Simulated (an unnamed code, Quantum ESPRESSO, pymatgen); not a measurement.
# Which functional reproduces the cell of ZnF2?, part 2 of 2

The experiment: a structure determination of ZnF2 (doi:10.1107/S0108768100017353, 2001; from the Crystallography Open Database) gives coordinates of symmetry P4_2/mnm and, in the standard setting, a = 4.7038 Å, c = 3.1336 Å, at 293 K. Of 2 other database entries left by a screen for date, conditions and known doubts (one for each paper, copies merged, outliers from papers on other subjects dropped), 2 agree within 0.3 % on the edges; their volumes differ by 0.0 to +0.1 %. The calculations give a static lattice, without the thermal and zero-point expansion that the measured cell holds, so a cell somewhat smaller than measured can be the better one. How near does each level of theory come, and at what cost?

Plane-wave DFT relaxations.

So far, conv a (Å): step 2 (PBE, the base run) 4.80; step 3 (LDA) 4.63; step 4 (PBEsol) 4.72; step 5 (RPBE) 4.90.

## 6. r2SCAN

Level of this step: DFT, r2SCAN, plane waves, PAW files of the set soft_1, scalar-relativistic, no spin, cell and ions relaxed at zero pressure, no thermal or zero-point expansion; PAW set soft_1 (unnamed code).

One rung up, r2SCAN tells covalent, metallic and weak bonds apart. The cutoff is 500 eV.

input.yaml

```yaml
crystal:
  lattice:
    - [4.7038, 0.0, 0.0]
    - [0.0, 4.7038, 0.0]
    - [0.0, 0.0, 3.1336]
  atoms:
    - { symbol: Zn, position: [0.0, 0.0, 0.0] }
    - { symbol: Zn, position: [0.5, 0.5, 0.5] }
    - { symbol: F, position: [0.3035, 0.3035, 0.0] }
    - { symbol: F, position: [0.1965, 0.8035, 0.5] }
    - { symbol: F, position: [0.6965, 0.6965, 0.0] }
    - { symbol: F, position: [0.8035, 0.1965, 0.5] }
kpoints:
  mp_grid: { grid: [6, 6, 9] }
scf:
  occupations: { method: fermi_dirac, width: 0.05 }
hamiltonian:
  xc: r2scan
  pseudopotentials: { kind: paw, paw: { folder: soft_1 } }
relax:
  f_tol: 0.01
  max_steps: 60
  cell: { stress_tol: 0.02 }
output:
  forces: true
  stress: true
```

Started as:

```
> dft run input.yaml --threads 4 --pin off --max-ram 10240MiB --backend cpu --events-out ev --progress --plain --runs-dir out
```

Numbers of over 12 decimals in the logs are rounded to 6 here.

The program printed:

```text
[...]
Crystal: 6 atoms, lattice volume = 69.333 Å³
Basis set: ecut = 500 eV, 1779 PW (Γ), exchange–correlation on 144×144×96 points (64 copies of the dense FFT grid, shifted against one another)
Bands: 32, of which v1, the nominal top of the filled ones, is band 26 counted from 1 (25 counted from 0)
Symmetry: 16 space group operations
[...]
k-points: 50 of 324
[...]
cell:  # Å, volume = 69.2428 Å³
    - [4.705085, 0, 0.0]
    - [0, 4.705085, 0.0]
    - [0.0, 0.0, 3.127806]
  atoms:
    - { symbol: Zn, position: [0, 0, 0.0] }
    - { symbol: Zn, position: [0.5, 0.5, 0.5] }
    - { symbol: F, position: [0.303217, 0.303217, 0.0] }
    - { symbol: F, position: [0.196783, 0.803217, 0.5] }
    - { symbol: F, position: [0.696783, 0.696783, 0.0] }
    - { symbol: F, position: [0.803217, 0.196783, 0.5] }
[key lines of the parts left out:]
SCF converged after 6 iterations
Free energy (F): -9894.329415 eV
Fermi energy:    5.428096 eV
P = ⅓ Tr σ = 0.0039 GPa (0.039 kbar)
```

Wall time 12 s (4 threads of Arm Neoverse V2, shared host); peak memory 0.56 GiB; 46 s of CPU time.

The PAW files were generated with PBE; the program regenerates their frozen core for this functional.

Conventional cell: a = 4.7051 Å (+0.03 %), c = 3.1278 Å (-0.18 %); volume 11.540 Å³ an atom.

r2SCAN: volume error -0.1 %, against +5.6 % for PBE; the edges move by 2.00 % at most.

## 7. PBE (QE, GBRV)

Another program, Quantum ESPRESSO, with other potentials tests how much of the PBE result belongs to the implementation.

pw.in

```
&control
  calculation = 'vc-relax'
  pseudo_dir = './'
  outdir = './tmp'
  disk_io = 'none'
  tstress = .true.
  tprnfor = .true.
  forc_conv_thr = 3.89e-04
  etot_conv_thr = 1.0e-4
  nstep = 60
/
&system
  ibrav = 0
  nat = 6
  ntyp = 2
  ecutwfc = 40
  ecutrho = 240
  occupations = 'smearing'
  smearing = 'fd'
  degauss = 0.00367
/
&electrons
  conv_thr = 3.0e-08
  mixing_beta = 0.4
  electron_maxstep = 120
/
&ions
/
&cell
  press_conv_thr = 0.15
/
ATOMIC_SPECIES
  Zn 65.380 zn_pbe_v1.uspp.F.UPF
  F 18.998 f_pbe_v1.4.uspp.F.UPF
CELL_PARAMETERS angstrom
  4.70380000 0.00000000 0.00000000
  0.00000000 4.70380000 0.00000000
  0.00000000 0.00000000 3.13360000
ATOMIC_POSITIONS crystal
  Zn 0.00000000 0.00000000 0.00000000
  Zn 0.50000000 0.50000000 0.50000000
  F 0.30350000 0.30350000 0.00000000
  F 0.19650000 0.80350000 0.50000000
  F 0.69650000 0.69650000 0.00000000
  F 0.80350000 0.19650000 0.50000000
K_POINTS automatic
  6 6 9 0 0 0
```

Started as:

```
> OMP_NUM_THREADS=1 mpirun -n 4 pw.x -nk 4 -in pw.in > pw.x.log
```

The program printed:

```text
Program PWSCF v.7.5 starts

     This program is part of the open-source Quantum ESPRESSO suite
     for quantum simulation of materials; please cite
         "P. Giannozzi et al., J. Phys.:Condens. Matter 21 395502 (2009);
         "P. Giannozzi et al., J. Phys.:Condens. Matter 29 465901 (2017);
         "P. Giannozzi et al., J. Chem. Phys. 152 154105 (2020);
          URL
     in publications or presentations arising from this work. More details at

[...]
0.00000000   0.00003046   0.00000000            0.00        4.48        0.00
   0.00000000   0.00000000   0.00002753            0.00        0.00        4.05

     Message from routine punch:
     Nothing written, as per user request (disk_io='none')

     [... timings left out ...]
=------------------------------------------------------------------------------=
   JOB DONE.
=------------------------------------------------------------------------------=
[key lines of the parts left out:]
!    total energy              =   -1117.95373050 Ry
the Fermi energy is     5.7100 ev
convergence has been achieved in  11 iterations
```

Conventional cell: a = 4.7825 Å (+1.67 %), c = 3.1787 Å (+1.44 %); volume 12.118 Å³ an atom.

The last calculation, on a fresh basis, leaves +0.43 GPa. That residue limits the comparison, and a cutoff test may show a larger error.

PBE (QE, GBRV): volume error +4.9 %, against +5.6 % for PBE; the edges move by 0.39 % at most, and its residual pressure of +0.43 GPa accounts for much of that.

## 8. PBE-D3(BJ)

A dispersion term is added to PBE, to see how much it pulls the cell in.

input.yaml, as its differences from that of step 6:

```diff
@@ -17,4 +17,5 @@
 hamiltonian:
-  xc: r2scan
+  xc: pbe
   pseudopotentials: { kind: paw, paw: { folder: soft_1 } }
+  dispersion: d3bj
 relax:
```

Started as:

```
> dft run input.yaml --threads 4 --pin off --max-ram 10240MiB --backend cpu --events-out ev --progress --plain --runs-dir out
```

The program printed:

```text
[...]
Crystal: 6 atoms, lattice volume = 69.333 Å³
Basis set: ecut = 420 eV, 1379 PW (Γ), exchange–correlation on 64×64×48 points (8 copies of the dense FFT grid, shifted against one another)
Bands: 32, of which v1, the nominal top of the filled ones, is band 26 counted from 1 (25 counted from 0)
Symmetry: 16 space group operations
[...]
k-points: 50 of 324
[...]
cell:  # Å, volume = 71.8026 Å³
    - [4.759113, 0, 0.0]
    - [0, 4.759113, 0.0]
    - [0.0, 0.0, 3.170213]
  atoms:
    - { symbol: Zn, position: [0, 0, 0.0] }
    - { symbol: Zn, position: [0.5, 0.5, 0.5] }
    - { symbol: F, position: [0.303667, 0.303667, 0.0] }
    - { symbol: F, position: [0.196333, 0.803667, 0.5] }
    - { symbol: F, position: [0.696333, 0.696333, 0.0] }
    - { symbol: F, position: [0.803667, 0.196333, 0.5] }
[key lines of the parts left out:]
SCF converged after 7 iterations
Free energy (F): -9874.999365 eV
Fermi energy:    5.030048 eV
P = ⅓ Tr σ = 0.0143 GPa (0.143 kbar)
```

It took 10 s on 4 threads; peak memory 0.42 GiB; 38 s of CPU time.

Conventional cell: a = 4.7591 Å (+1.18 %), c = 3.1702 Å (+1.17 %); volume 11.967 Å³ an atom.

PBE-D3(BJ): volume error +3.6 %, against +5.6 % for PBE; the edges move by 0.88 % at most.

## 9. r2SCAN+rVV10

A dispersion term is added to r2SCAN, to see how much it pulls the cell in. rVV10 is a nonlocal functional of the density, not a sum over atom pairs. The cutoff is 500 eV.

input.yaml, as its differences from that of step 8:

```diff
@@ -17,5 +17,5 @@
 hamiltonian:
-  xc: pbe
+  xc: r2scan
   pseudopotentials: { kind: paw, paw: { folder: soft_1 } }
-  dispersion: d3bj
+  dispersion: rvv10
 relax:
```

The program printed:

```text
[...]
Crystal: 6 atoms, lattice volume = 69.333 Å³
Basis set: ecut = 500 eV, 1779 PW (Γ), exchange–correlation on 160×160×108 points (64 copies of the dense FFT grid, shifted against one another)
Bands: 32, of which v1, the nominal top of the filled ones, is band 26 counted from 1 (25 counted from 0)
Symmetry: 16 space group operations
[...]
k-points: 50 of 324
[...]
cell:  # Å, volume = 68.4756 Å³
    - [4.682352, 0, 0.0]
    - [0, 4.682352, 0.0]
    - [0.0, 0.0, 3.123256]
  atoms:
    - { symbol: Zn, position: [0, 0, 0.0] }
    - { symbol: Zn, position: [0.5, 0.5, 0.5] }
    - { symbol: F, position: [0.302909, 0.302909, 0.0] }
    - { symbol: F, position: [0.197091, 0.802909, 0.5] }
    - { symbol: F, position: [0.697091, 0.697091, 0.0] }
    - { symbol: F, position: [0.802909, 0.197091, 0.5] }
[key lines of the parts left out:]
SCF converged after 5 iterations
Free energy (F): -9890.713067 eV
Fermi energy:    5.578904 eV
P = ⅓ Tr σ = 0.0001 GPa (0.001 kbar)
```

Wall time 29 s (4 threads); peak memory 0.63 GiB.

Conventional cell: a = 4.6823 Å (-0.46 %), c = 3.1233 Å (-0.33 %); volume 11.413 Å³ an atom.

r2SCAN+rVV10: volume error -1.2 %, against -0.1 % for r2SCAN; the edges move by 0.48 % at most.

## 10. All runs together

| run | Δa (%) | Δc (%) | c/a | ΔV (%) | largest atom shift from the start (Å) | wall time |
| --- | --- | --- | --- | --- | --- | --- |
| PBE | +2.07 | +1.32 | 0.6613 | +5.6 | 0.006 | 17 s |
| LDA | -1.55 | -1.46 | 0.6668 | -4.5 | 0.001 | 9.8 s |
| PBEsol | +0.32 | -0.14 | 0.6631 | +0.5 | 0.002 | 11 s |
| RPBE | +4.12 | +2.36 | 0.6549 | +11.0 | 0.016 | 16 s |
| r2SCAN | +0.03 | -0.18 | 0.6648 | -0.1 | 0.002 | 12 s |
| PBE (QE, GBRV) | +1.67 | +1.44 | 0.6646 | +4.9 | 0.003 | – |
| PBE-D3(BJ) | +1.18 | +1.17 | 0.6661 | +3.6 | 0.001 | 10 s |
| r2SCAN+rVV10 | -0.46 | -0.33 | 0.6670 | -1.2 | 0.004 | 29 s |

The measured c/a is 0.6662. Shifts are changes of fractional coordinates times the final cell. The unnamed code times are on 4 threads of Arm Neoverse V2, shared host.

## 11. What came out

| Item | Value |
| --- | --- |
| measured volume | 11.556 Å³ an atom |
| range over the levels shown, base settings | -4.5 to +11.0 % |
| a, r2SCAN | 4.7051 Å (measured 4.7038 Å) |
| c, r2SCAN | 3.1278 Å (measured 3.1336 Å) |

Among the levels shown here at base settings, second runs of a level in another program or with other potentials apart, nearest the measured volume is r2SCAN (-0.1 %) and furthest RPBE (+11.0 %). Thermal and zero-point motion add to the measured volume, from a few tenths of a percent in stiff or open networks to a few percent in soft salts, soft metals and crystals of the lightest elements, and a static lattice lacks it, so the fair target lies somewhat below the measured value, by an amount that wasn't calculated. The order among levels that lie close together is therefore not settled, and convergence was looked at for the base level at most. LDA and PBE bracket the measured volume, as they mostly do. Dispersion changes the volume by -2.0 points in PBE-D3(BJ) and -1.1 points in r2SCAN+rVV10. PBE (QE, GBRV) lands -0.7 points from the PBE run in the unnamed code (single edges by up to 0.4 %), and its residual pressure of +0.43 GPa accounts for much of that. Among the unnamed-code levels shown, wall times run from 9.8 s (LDA) to 29 s (r2SCAN+rVV10); they depend on the number of relaxation steps and on a shared host as well as on the functional. The series held 16 more runs that this account leaves out, of which 6 used unsound settings on purpose. A further level at base settings is among them, so «nearest», «furthest» and the ranges hold for the levels shown alone.

[Logs are printed without paths, hosts, clocks, repeated set-up lines and the standing remarks that a program may print on its own settings, such as how far it seeks lower states.]

[Hosts, paths, dates, database ids (printed as entryN), source tags and the programs' standing remarks are cut or masked in the printed files.]

[Quantum ESPRESSO's closing line is left out.]
